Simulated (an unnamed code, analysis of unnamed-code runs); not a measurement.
# Charge state +1 of In_Si in SiC (F-43m)

Aim: the structure, spin and electronic states of In_Si in SiC (F-43m) with charge +1. The model is a cell of 54 host atoms with 1 Si taken out and 1 In put in.

Program: the unnamed code. Level of theory: plane-wave PAW DFT, PBE; relaxation and single points of a defect supercell at fixed charge in a uniform background. Results are calculated unless marked as measured.

## (1) Starting point

The cell holds 54 atoms: 26 Si, 27 C and 1 In. Its edges and angles: a = 9.290 Å, b = 9.290 Å, c = 9.290 Å, α = 60.0°, β = 60.0°, γ = 60.0°. It derives from SiC (space group F-43m). Nearest the centre at fractional (0.333, 0.667, 0.667): In35 at 0.00 Å, C18 at 1.90 Å, C36 at 1.90 Å, C30 at 1.90 Å, C34 at 1.90 Å, Si25 at 3.10 Å, Si17 at 3.10 Å, Si13 at 3.10 Å. The cell carries charge +1.

Coordinates:

```xyz
54
Lattice="0.0000 6.5691 6.5691 6.5691 0.0000 6.5691 6.5691 6.5691 0.0000" Properties=species:S:1:pos:R:3 pbc="T T T"
Si    0.0000    0.0000    0.0000
C     1.0948    1.0948    1.0948
Si    2.1897    2.1897    0.0000
C     3.2845    3.2845    1.0948
Si    4.3794    4.3794    0.0000
C     5.4742    5.4742    1.0948
Si    2.1897    0.0000    2.1897
C     3.2845    1.0948    3.2845
Si    4.3794    2.1897    2.1897
C     5.4742    3.2845    3.2845
Si    6.5691    4.3794    2.1897
C     7.6639    5.4742    3.2845
Si    4.3794    0.0000    4.3794
C     5.4742    1.0948    5.4742
Si    6.5691    2.1897    4.3794
C     7.6639    3.2845    5.4742
Si    8.7588    4.3794    4.3794
C     9.8536    5.4742    5.4742
Si    0.0000    2.1897    2.1897
C     1.0948    3.2845    3.2845
Si    2.1897    4.3794    2.1897
C     3.2845    5.4742    3.2845
Si    4.3794    6.5691    2.1897
C     5.4742    7.6639    3.2845
Si    2.1897    2.1897    4.3794
C     3.2845    3.2845    5.4742
Si    4.3794    4.3794    4.3794
C     5.4742    5.4742    5.4742
Si    6.5691    6.5691    4.3794
C     7.6639    7.6639    5.4742
Si    4.3794    2.1897    6.5691
C     5.4742    3.2845    7.6639
Si    6.5691    4.3794    6.5691
C     7.6639    5.4742    7.6639
In    8.7588    6.5691    6.5691
C     9.8536    7.6639    7.6639
Si    0.0000    4.3794    4.3794
C     1.0948    5.4742    5.4742
Si    2.1897    6.5691    4.3794
C     3.2845    7.6639    5.4742
Si    4.3794    8.7588    4.3794
C     5.4742    9.8536    5.4742
Si    2.1897    4.3794    6.5691
C     3.2845    5.4742    7.6639
Si    4.3794    6.5691    6.5691
C     5.4742    7.6639    7.6639
Si    6.5691    8.7588    6.5691
C     7.6639    9.8536    7.6639
Si    4.3794    4.3794    8.7588
C     5.4742    5.4742    9.8536
Si    6.5691    6.5691    8.7588
C     7.6639    7.6639    9.8536
Si    8.7588    8.7588    8.7588
C     9.8536    9.8536    9.8536
```

Screening for the image-charge correction: ε∞ = 7.06, ε0 = 10.43, computed on the host (DFPT, PBEsol, on the r2SCAN cell), and a cell off the functional's own equilibrium shifts the ionic part.

The cell's shortest repeat is 9.3 Å.

The total moment is held at 2 μB.

## (2) Relaxation, PBE

Each atom starts 0.05 Å or so off its site in a random direction: a symmetric start keeps its symmetry, and would miss off-centre moves and Jahn–Teller distortions. Forces are taken at the zone centre alone. The cell holds 1 electron fewer than the neutral one, with a uniform background that keeps it neutral on the whole. The moment is locked at 2 μB to get this spin state; other moments, where tried, are runs of their own.

Contents of qp1_M2.relax_smeared/input.yaml:

```yaml
crystal:
  lattice:
    - [0.0, 2.18969493, 2.18969493]
    - [2.18969493, 0.0, 2.18969493]
    - [2.18969493, 2.18969493, 0.0]
  atoms:
    - { symbol: Si, position: [0.0, 0.0, 0.0] }
    - { symbol: C, position: [0.25, 0.25, 0.25] }
  supercell: [3, 3, 3]
  defects: [{ substitution: { at: 34, symbol: In } }]
total_charge: 1
basis:
  ecutwfc: 420
  xc_grid: 2
hamiltonian:
  xc: pbe
  pseudopotentials: { kind: paw, paw: { folder: soft_1 } }
kpoints:
  mp_grid: { grid: [1, 1, 1] }
magnetization:
  spin_polarized: true
  initial_magnetization: 2
  spin_locking: { lock_magnetization: hard }
scf:
  occupations: { method: fermi_dirac, width: 0.01 }
  max_iter: 60
output:
  forces: true
  charged_corrections: { epsilon: 7.06, static_epsilon: 10.43 }
relax:
  f_tol: 0.01
  max_steps: 80
  random_displacement: { amplitude: 0.05, seed: 9668 }
checkpoint:
  write: "../qp1_M2.relax_smeared.run"
  compress: false
  write_wavefunctions: true
  write_every: 100000
```

Launch:

```
$ dft run input.yaml --threads 4 --pin off --max-ram 7536MiB --backend cpu --events-out ev --progress --plain --runs-dir out
```

Numbers of over 12 decimals in the logs are rounded to 6 here.

What it wrote:

```text
[... repeated set-up lines and file paths are left out, and long positions are rounded to six places ...]
Engine: dft, aarch64-unknown-linux-gnu
Pseudopotentials: kind: paw
Pseudopotential: Si, paw, valence charge 4, recommended cutoff 420 eV (normal), soft_1/Si.paw
Pseudopotential: C, paw, valence charge 4, recommended cutoff 420 eV (normal), soft_1/C.paw
Pseudopotential: In, paw, valence charge 13, recommended cutoff 420 eV (normal), soft_1/In.paw
Functional definition: PBE
  parameter kappa = 0.804
  parameter beta = 0.066725
  exchange = pbe_x(kappa = kappa, mu = beta*pi^2/3)
  correlation = pbe_c(beta = beta)
Crystal: 54 atoms, lattice volume = 566.950 Å³
Basis set: ecut = 420 eV, 11017 PW (Γ), exchange–correlation on 128×128×128 points (8 copies of the dense FFT grid, shifted against one another)
Bands: 167, of which v1, the nominal top of the filled ones, is band 112 counted from 1 (111 counted from 0)
Symmetry: 1 space group operations
k-points: 1
Non-local potential: Si, projectors of the file, l = 0: 2, l = 1: 2, l = 2: 1
Non-local potential: C, projectors of the file, l = 0: 2, l = 1: 2, l = 2: 1
Non-local potential: In, projectors of the file, l = 0: 2, l = 1: 2, l = 2: 2, l = 3: 1
PAW form: soft (Blöchl's): semilocal exchange-correlation on the pseudo side does not see the compensation charge
PAW one-centre angular grid: Si, 110 points (default); XC on 64 Gauss nodes
PAW one-centre angular grid: C, 110 points (default); XC on 64 Gauss nodes
PAW one-centre angular grid: In, 590 points (default); XC on 64 Gauss nodes
Initial density: superposition of atomic densities (chi_scale 0.1, normalization cell, long waves kept (reshape's long-wave potential 0.17 eV rms))
Starting moments: Σ|m| = 2 μB on 54 of 54 sites
Initial wavefunctions: pseudopotential atomic-orbital guess
Functional: x = pbe(κ = 0.804, μ = 0.219515), c = pbe(β = 0.066725)
SCF iter   1: F=—  HF=-28959.162241 eV  |F-HF|=—  |Δ(HF+E_count)|=         —  Δρ=7.96e-2 (↑7.96e-2 ↓7.63e-2)  dr2=1.78e2  dr2_m=3.87e-2  M=2.000 μB ∫|m|=2.004 μB  β_m=0.30  ethr=3.10e-3  ⟨swp⟩=6.0  Hψ=1532  notcnv=0  defer=51
preconditioner: auto → Resta (q_TF=auto, 2.337 Å⁻¹)  ε∞=4.3  [insulator: Δε(μ)=0.113 eV  Ē_g=12.829 eV  σ=0.010 eV  W_gap=0.99  n_scr=112 (ndim 8)  ℏωp=23.3 eV  f_vac=0.000  D(μ)=0.71/eV (n_scr^D=0)  ε∞_Penn≈4.3]
spin=Collinear: Resta preconditioning applied to the charge; magnetization (m = ρ↑ − ρ↓) channel mixes plain (no charge-response kernel on spin).
SCF iter   2: F=—  HF=-28919.831279 eV  |F-HF|=—  |Δ(HF+E_count)|=    3.93e1  Δρ=4.48e-2 (↑4.48e-2 ↓4.28e-2)  dr2=5.41e1  dr2_m=6.02e-2  M=2.000 μB ∫|m|=2.025 μB  β_m=0.48  ethr=3.10e-3  ⟨swp⟩=3.0  Hψ=635  notcnv=0  defer=96
SCF iter   3: F=—  HF=-28903.985572 eV  |F-HF|=—  |Δ(HF+E_count)|=    1.58e1  Δρ=1.27e-2 (↑1.26e-2 ↓1.27e-2)  dr2=2.72e0  dr2_m=8.71e-3  M=2.000 μB ∫|m|=2.056 μB  β_m=0.61  ethr=3.10e-3  ⟨swp⟩=4.0  Hψ=650  notcnv=0  defer=96
SCF iter   4: F=—  HF=-28903.826832 eV  |F-HF|=—  |Δ(HF+E_count)|=   1.59e-1  Δρ=7.10e-3 (↑4.71e-3 ↓7.10e-3)  dr2=9.23e-1  dr2_m=2.65e-2  M=2.000 μB ∫|m|=2.109 μB  β_m=0.61  ethr=1.22e-3  ⟨swp⟩=2.0  Hψ=398  notcnv=0  defer=96
SCF iter   5: F=—  HF=-28903.802900 eV  |F-HF|=—  |Δ(HF+E_count)|=   2.39e-2  Δρ=4.06e-3 (↑1.17e-3 ↓4.06e-3)  dr2=2.03e-1  dr2_m=1.73e-2  M=2.000 μB ∫|m|=2.105 μB  β_m=0.51  ethr=4.12e-4  ⟨swp⟩=2.0  Hψ=378  notcnv=0  defer=96
SCF iter   6: F=—  HF=-28903.797646 eV  |F-HF|=—  |Δ(HF+E_count)|=   5.25e-3  Δρ=1.42e-3 (↑8.13e-4 ↓1.42e-3)  dr2=2.84e-2  dr2_m=1.45e-3  M=2.000 μB ∫|m|=2.106 μB  β_m=0.55  ethr=9.07e-5  ⟨swp⟩=2.0  Hψ=412  notcnv=0  defer=96
SCF iter   7: F=—  HF=-28903.802982 eV  |F-HF|=—  |Δ(HF+E_count)|=   5.34e-3  Δρ=6.02e-4 (↑4.19e-4 ↓6.02e-4)  dr2=3.59e-3  dr2_m=3.08e-4  M=2.000 μB ∫|m|=2.108 μB  β_m=0.67  ethr=1.27e-5  ⟨swp⟩=2.5  Hψ=398  notcnv=0  defer=96
SCF iter   8: F=—  HF=-28903.806169 eV  |F-HF|=—  |Δ(HF+E_count)|=   3.19e-3  Δρ=2.80e-4 (↑1.59e-4 ↓2.80e-4)  dr2=1.20e-3  dr2_m=6.00e-5  M=2.000 μB ∫|m|=2.109 μB  β_m=0.62  ethr=1.60e-6  ⟨swp⟩=2.0  Hψ=476  notcnv=0  defer=96
SCF iter   9: F=—  HF=-28903.806797 eV  |F-HF|=—  |Δ(HF+E_count)|=   6.27e-4  Δρ=2.53e-4 (↑5.88e-5 ↓2.53e-4)  dr2=5.75e-4  dr2_m=8.03e-5  M=2.000 μB ∫|m|=2.111 μB  β_m=0.57  ethr=5.37e-7  ⟨swp⟩=2.0  Hψ=420  notcnv=0  defer=96
SCF iter  10: F=—  HF=-28903.806799 eV  |F-HF|=—  |Δ(HF+E_count)|=   2.17e-6  Δρ=1.03e-4 (↑2.56e-5 ↓1.03e-4)  dr2=7.29e-5  dr2_m=1.56e-5  M=2.000 μB ∫|m|=2.111 μB  β_m=0.76  ethr=2.57e-7  ⟨swp⟩=2.5  Hψ=459  notcnv=0  defer=96
SCF iter  11: F=—  HF=-28903.806807 eV  |F-HF|=—  |Δ(HF+E_count)|=   8.50e-6  Δρ=6.44e-5 (↑9.48e-6 ↓6.44e-5)  dr2=3.33e-5  dr2_m=5.76e-6  M=2.000 μB ∫|m|=2.111 μB  β_m=0.79  ethr=3.25e-8  ⟨swp⟩=2.0  Hψ=392  notcnv=0  defer=96
SCF iter  12: F=—  HF=-28903.806807 eV  |F-HF|=—  |Δ(HF+E_count)|=   4.68e-8  Δρ=2.95e-5 (↑5.37e-6 ↓2.95e-5)  dr2=7.20e-6  dr2_m=1.20e-6  M=2.000 μB ∫|m|=2.111 μB  β_m=0.81  ethr=1.49e-8  ⟨swp⟩=2.0  Hψ=432  notcnv=0  defer=96
SCF iter  13: F=—  HF=-28903.806807 eV  |F-HF|=—  |Δ(HF+E_count)|=   1.03e-7  Δρ=1.30e-5 (↑2.38e-6 ↓1.30e-5)  dr2=1.42e-6  dr2_m=2.33e-7  M=2.000 μB ∫|m|=2.111 μB  β_m=0.90  ethr=1.12e-9  ⟨swp⟩=4.5  Hψ=916  notcnv=0
SCF iter  14: F=-28903.806807 eV  HF=-28903.806807 eV  |F-HF|=2.83e-8  |Δ(HF+E_count)|=   4.93e-8  Δρ=1.25e-6 (↑9.83e-7 ↓1.25e-6)  dr2=3.91e-8  dr2_m=8.00e-10  M=2.000 μB ∫|m|=2.111 μB  ethr=6.34e-10  ⟨swp⟩=3.5  Hψ=844  notcnv=0
SCF 1 converged in 14 iterations: F = -28903.806807 eV  dr2 = 3.91e-8
  greatest PAW one-centre occupation: 0.981 electrons in one spin orbital (limit 2), on the In atom at site 34 (counted from 0), in its partial waves of l = 2
relax step   1: F+E_penalty+E_count = -28903.80680744 eV  Δ(F+E_penalty+E_count) = +0.000e0 eV  max|allowed force component| = 5.091e0 eV/Å  Δτ_max = 0.0000 Å  (14 SCF iters, dr2 threshold 2.50e-6 eV, accepted)
[... the SCF cycles and remarks between the steps are left out from here to the last step ...]
relax step   2: F+E_penalty+E_count = -28907.29657091 eV  Δ(F+E_penalty+E_count) = -3.490e0 eV  max|allowed force component| = 1.421e0 eV/Å  Δτ_max = 0.1734 Å  (11 SCF iters, dr2 threshold 1.00e-4 eV, accepted)
relax step   3: F+E_penalty+E_count = -28907.75356564 eV  Δ(F+E_penalty+E_count) = -4.570e-1 eV  max|allowed force component| = 7.245e-1 eV/Å  Δτ_max = 0.1104 Å  (10 SCF iters, dr2 threshold 1.00e-4 eV, accepted)
relax step   4: F+E_penalty+E_count = -28907.98253737 eV  Δ(F+E_penalty+E_count) = -2.290e-1 eV  max|allowed force component| = 2.170e-1 eV/Å  Δτ_max = 0.0573 Å  (10 SCF iters, dr2 threshold 4.09e-5 eV, accepted)
[...]
relax step  16: F+E_penalty+E_count = -28908.00565798 eV  Δ(F+E_penalty+E_count) = -3.903e-4 eV  max|allowed force component| = 8.532e-2 eV/Å  Δτ_max = 0.0245 Å  (9 SCF iters, accepted)
relax step  17: F+E_penalty+E_count = -28908.00685032 eV  Δ(F+E_penalty+E_count) = -1.192e-3 eV  max|allowed force component| = 3.344e-2 eV/Å  Δτ_max = 0.0098 Å  (7 SCF iters, dr2 threshold 5.62e-6 eV, accepted)
relax step  18: F+E_penalty+E_count = -28908.00590352 eV  Δ(F+E_penalty+E_count) = +9.468e-4 eV  max|allowed force component| = 6.861e-2 eV/Å  Δτ_max = 0.0097 Å  (8 SCF iters, dr2 threshold 1.72e-7 eV, rejected (line search))
relax step  19: F+E_penalty+E_count = -28908.00729642 eV  Δ(F+E_penalty+E_count) = -4.461e-4 eV  max|allowed force component| = 1.738e-2 eV/Å  Δτ_max = 0.0046 Å  (9 SCF iters, accepted)
relax step  20: F+E_penalty+E_count = -28908.00735646 eV  Δ(F+E_penalty+E_count) = -6.003e-5 eV  max|allowed force component| = 1.839e-2 eV/Å  Δτ_max = 0.0050 Å  (8 SCF iters, accepted)
SCF iter   1: F=—  HF=-28908.007102 eV  |F-HF|=—  |Δ(HF+E_count)|=         —  Δρ=2.30e-4 (↑7.92e-5 ↓2.30e-4)  dr2=6.28e-4  dr2_m=6.04e-5  M=2.000 μB ∫|m|=2.148 μB  β_m=0.30  ethr=3.70e-6  ⟨swp⟩=4.0  Hψ=569  notcnv=0  defer=96
SCF iter   2: F=—  HF=-28908.007045 eV  |F-HF|=—  |Δ(HF+E_count)|=   5.66e-5  Δρ=1.10e-4 (↑5.24e-5 ↓1.10e-4)  dr2=1.12e-4  dr2_m=1.73e-5  M=2.000 μB ∫|m|=2.148 μB  β_m=0.41  ethr=2.81e-7  ⟨swp⟩=2.0  Hψ=418  notcnv=0  defer=96
SCF iter   3: F=—  HF=-28908.007018 eV  |F-HF|=—  |Δ(HF+E_count)|=   2.69e-5  Δρ=5.46e-5 (↑2.54e-5 ↓5.46e-5)  dr2=1.81e-5  dr2_m=5.23e-6  M=2.000 μB ∫|m|=2.148 μB  β_m=0.56  ethr=4.99e-8  ⟨swp⟩=2.0  Hψ=459  notcnv=0  defer=96
SCF iter   4: F=—  HF=-28908.007432 eV  |F-HF|=—  |Δ(HF+E_count)|=   4.14e-4  Δρ=1.95e-5 (↑8.38e-6 ↓1.95e-5)  dr2=1.73e-6  dr2_m=7.86e-7  M=2.000 μB ∫|m|=2.148 μB  β_m=0.78  ethr=8.08e-9  ⟨swp⟩=2.0  Hψ=462  notcnv=0  defer=96
SCF iter   5: F=—  HF=-28908.007433 eV  |F-HF|=—  |Δ(HF+E_count)|=   9.90e-7  Δρ=6.03e-6 (↑2.28e-6 ↓6.03e-6)  dr2=4.82e-7  dr2_m=4.94e-8  M=2.000 μB ∫|m|=2.148 μB  β_m=0.79  ethr=7.70e-10  ⟨swp⟩=3.0  Hψ=506  notcnv=0  defer=96
iter 6 did not close the SCF: its close was put off for a magnetic moment that had not settled (scf_convergence_deferred on its scf_iter line)
SCF iter   6: F=-28908.007433 eV  HF=-28908.007433 eV  |F-HF|=6.46e-8  |Δ(HF+E_count)|=   2.35e-8  Δρ=2.17e-6 (↑1.05e-6 ↓2.17e-6)  dr2=8.50e-8  dr2_m=4.34e-9  M=2.000 μB ∫|m|=2.148 μB  β_m=0.71  ethr=4.46e-11  ⟨swp⟩=3.0  Hψ=1044  notcnv=0
SCF iter   7: F=-28908.007433 eV  HF=-28908.007433 eV  |F-HF|=2.09e-9  |Δ(HF+E_count)|=   9.03e-9  Δρ=5.56e-7 (↑4.46e-7 ↓5.56e-7)  dr2=4.95e-9  dr2_m=3.39e-10  M=2.000 μB ∫|m|=2.148 μB  ethr=3.79e-11  ⟨swp⟩=2.0  Hψ=997  notcnv=0
SCF 21 converged in 7 iterations: F = -28908.007433 eV  dr2 = 4.95e-9
relax step  21: F+E_penalty+E_count = -28908.00743271 eV  Δ(F+E_penalty+E_count) = -7.625e-5 eV  max|allowed force component| = 7.194e-3 eV/Å  Δτ_max = 0.0024 Å  (7 SCF iters, accepted)
NSCF: frozen V_eff on 1 k-points
the band table was solved once a step of the walk had ended and its energy, with any forces and stress, was formed, with the checks that follow a solve (1785 applications of the Hamiltonian). They found nothing against the state; [...]
SCF converged after 7 iterations
Stability checked in part: among states of this total moment the steps that led to this state did not find it unstable. No probe was made; neither looks for a lower state of another moment (fixed_total_moment; see scf.lower_state_search)
Magnetization: 2.0000 μB (113.0000 up, 111.0000 down)
Absolute magnetization: 2.1555 μB (∫|ρ↑−ρ↓|, with the PAW one-centre terms)
Spin contamination: 0.0052 ħ² per cell (⟨S²⟩ above its minimum at these occupations)
Per-site moments (μB) at R_I (Å): [(-0.00012711, 0.781475), (0.00556992, 0.779885), (-9.998141059566893e-5, 0.781681), [... 51 left out ...]
Free energy (F): -28908.007433 eV
Harris-Foulkes:  -28908.007433 eV  (|F-HF|=2.09e-9)
Internal energy: -28908.007231 eV  (E = F + TS)
E sigma→0 (E₀):  -28908.007332 eV
Entropy (-TS):   -0.000201 eV (-0.004 meV/atom)
Fermi energy:    10.079429 (↑ 11.031277, ↓ 10.079429) eV
--- Per-component energies (eV) ---
  E_band       = 780.529667
  E_kinetic    = 3798.134624
  E_local      = -3888.179250  (includes V_loc(G=0)·N_el)
  E_nonlocal   = 1509.241870
  E_hartree    = 1427.652604
  E_xc         = -2925.234483
  E_vxc        = -2958.450455  (∫ρ·V_xc dr)
  E_paw        = -20217.077654  (= ΣΔE_a)
  E_vpaw       = -535.523816  (= ΣTr[D̂ρ^β])
  E_aug_tail   = 0.001462  (compensation charges beyond the density's cutoff)
  E_ewald      = -8612.546404
  E_smearing   = -0.000201  (= −TS)
  E_closure    = -0.000000  (closes the sum)
  E_deformation_potential = 18.087657  (in the stress; not in F)
  Σ components = -28908.007433   (vs F -28908.007433, Δ=0.00e0)
--- Forces (eV/Å), atoms counted from 1 ---
  atom   1  Si     0.00214376    -0.00038951     0.00083290
  atom   2  C      0.00001731    -0.00114176    -0.00008944
  [... 15 atoms left out ...]
  atom  18  C      0.00171592    -0.00115910    -0.00259957
  [... 4 atoms left out ...]
  atom  23  Si     0.00203651     0.00454238     0.00082869
  [... 1 atom left out ...]
  atom  25  Si    -0.00290059     0.00177845    -0.00012464
  [... 4 atoms left out ...]
  atom  30  C     -0.00006882     0.00119995    -0.00214612
  atom  31  Si     0.00136497     0.00129987     0.00719349
  [... 2 atoms left out ...]
  atom  34  C     -0.00310263    -0.00401022     0.00126980
  atom  35  In     0.00161953     0.00324493     0.00032207
  atom  36  C      0.00009658     0.00014992    -0.00226703
  [... 10 atoms left out ...]
  atom  47  Si    -0.00100432     0.00329641    -0.00319859
  [... 5 atoms left out ...]
  atom  53  Si     0.00527121     0.00230027     0.00118548
  [... 1 atom left out ...]
  max |Σ_I F_I| component: 1.58e-5 eV/Å
--- Charged-cell corrections in eV (Makov–Payne, q = +1.000 e, ε = 10.430) ---
  F (periodic)     = -28908.007433  (uncorrected; the corrections below are reported, never added to it)
  E_corr1          = +0.240896  (monopole, q²α_M/2εL)
  F Makov-Payne    = -28907.766537  (F + E_corr1; no measured alignment; for a localised charge, not one spread in a band: unchecked)
  no potential alignment in this run, which stands beside a crystal: run the host's input off dft write-host-input, and read the two finished runs by dft place-levels (neither reads a slab, a wire or a sheet, whose cell leaves a vacuum)
--- Band table (eV) ---
  k-point 0 ↑: bands = ["-5.6967", "-4.7152", "-4.7150", "-4.6523", [... 159 left out ...] "17.6849", "17.6851", "18.1157", "18.6464"]
  k-point 0 ↓: bands = ["-5.6457", "-4.6107", "-4.6015", "-4.6010", [... 159 left out ...] "17.7071", "17.7075", "18.2719", "18.6789"]
--- Relaxed structure (21 steps of the walk, 17 accepted, 0 SCFs on fresh bases) ---
  F+E_penalty+E_count = -28908.00743271 eV   max|allowed force component| = 7.194e-3 eV/Å
  atoms:
    - { symbol: Si, position: [-0.000756, 0.000993, -0.000800] }
    - { symbol: C, position: [0.082823, 0.084345, 0.082025] }
    [... 15 atoms left out ...]
    - { symbol: C, position: [0.047090, 0.762051, 0.762373] }
    [... 4 atoms left out ...]
    - { symbol: Si, position: [0.331878, 0.005723, 0.663822] }
    [... 1 atom left out ...]
    - { symbol: Si, position: [0.332327, 0.330066, 0.003947] }
    [... 4 atoms left out ...]
    - { symbol: C, position: [0.427218, 0.381909, 0.762369] }
    - { symbol: Si, position: [0.332297, 0.667152, 0.003987] }
    [... 2 atoms left out ...]
    - { symbol: C, position: [0.424772, 0.759602, 0.389622] }
    - { symbol: In, position: [0.332851, 0.667725, 0.665227] }
    - { symbol: C, position: [0.427257, 0.762106, 0.762384] }
    [... 10 atoms left out ...]
    - { symbol: Si, position: [0.670843, 0.332146, 0.663816] }
    [... 5 atoms left out ...]
    - { symbol: Si, position: [0.670874, 0.666729, 0.663812] }
    [... 1 atom left out ...]
```

Run time: 2 min. Hardware: 4 threads of Arm Neoverse V1, shared host; peak memory 0.94 GiB; 7.8 min of CPU time.

The steps of the relaxation:

| step | energy less that of the first step (eV) | largest force component (eV/Å) |
| --- | --- | --- |
| 1 | 0.0000 | 5.0912 |
| 2 | -3.4898 | 1.4215 |
| 3 | -3.9468 | 0.7245 |
| 4 | -4.1757 | 0.2170 |
| 5 | -4.1907 | 0.1699 |
| 6 | -4.1962 | 0.0877 |
| 7 | -4.1972 | 0.0316 |
| 8 | -4.1973 | 0.0222 |
| 9 | -4.1975 | 0.0199 |
| 10 | -4.1978 | 0.0409 |
| 11 | -4.1612 | 0.5348 |
| 12 | -4.1981 | 0.0423 |
| 13 | -4.0725 | 0.7813 |
| 14 | -4.1985 | 0.0371 |
| 15 | -4.1865 | 0.3126 |
| 16 | -4.1989 | 0.0853 |
| 17 | -4.2000 | 0.0334 |
| 18 | -4.1991 | 0.0686 |
| 19 | -4.2005 | 0.0174 |
| 20 | -4.2005 | 0.0184 |
| 21 | -4.2006 | 0.0072 |

Relaxation steps 11, 13, 15, 18 were tried and not accepted.

The atoms that moved most (Å, from the sites as typed, ahead of the random displacement, the mean shift of all atoms taken out):

| atom | dx | dy | dz | length |
| --- | --- | --- | --- | --- |
| C36 | 0.161 | 0.161 | 0.148 | 0.271 |
| C30 | -0.147 | 0.160 | -0.160 | 0.270 |
| C18 | 0.160 | -0.147 | -0.160 | 0.270 |
| C34 | -0.115 | -0.115 | 0.115 | 0.199 |
| Si31 | 0.029 | 0.029 | -0.005 | 0.041 |
| Si13 | 0.029 | 0.004 | -0.029 | 0.041 |
| Si25 | 0.004 | 0.029 | -0.029 | 0.041 |
| Si53 | -0.019 | 0.019 | 0.027 | 0.038 |

The largest force component ends at 0.0072 eV/Å, within the tolerance of 0.01 eV/Å. The energy fell by 4.20 eV, counted from the randomly displaced start.

Neighbours of In35 at the end:

| atom | distance (Å) |
| --- | --- |
| C34 | 2.091 |
| C18 | 2.168 |
| C30 | 2.168 |
| C36 | 2.169 |
| Si33 | 3.115 |
| Si21 | 3.115 |
| Si51 | 3.116 |
| Si17 | 3.128 |
| Si5 | 3.129 |
| Si29 | 3.129 |
| Si47 | 3.129 |
| Si23 | 3.129 |
| Si53 | 3.129 |
| Si13 | 3.142 |
| Si25 | 3.142 |
| Si31 | 3.142 |

[end of part 1 of 2]

[Logs are printed without paths, hosts, clocks, repeated set-up lines and the standing remarks that a program may print on its own settings, such as how far it seeks lower states.]

[Hosts, paths, dates, database ids (printed as entryN), source tags and the programs' standing remarks are cut or masked in the printed files.]

[A defect's name tells the site on which it was built; relaxed atoms can leave that site.]

[For some hosts the program warned that the k-mesh of the response run may be too coarse for force constants and the static dielectric constant; such warnings are not shown here.]
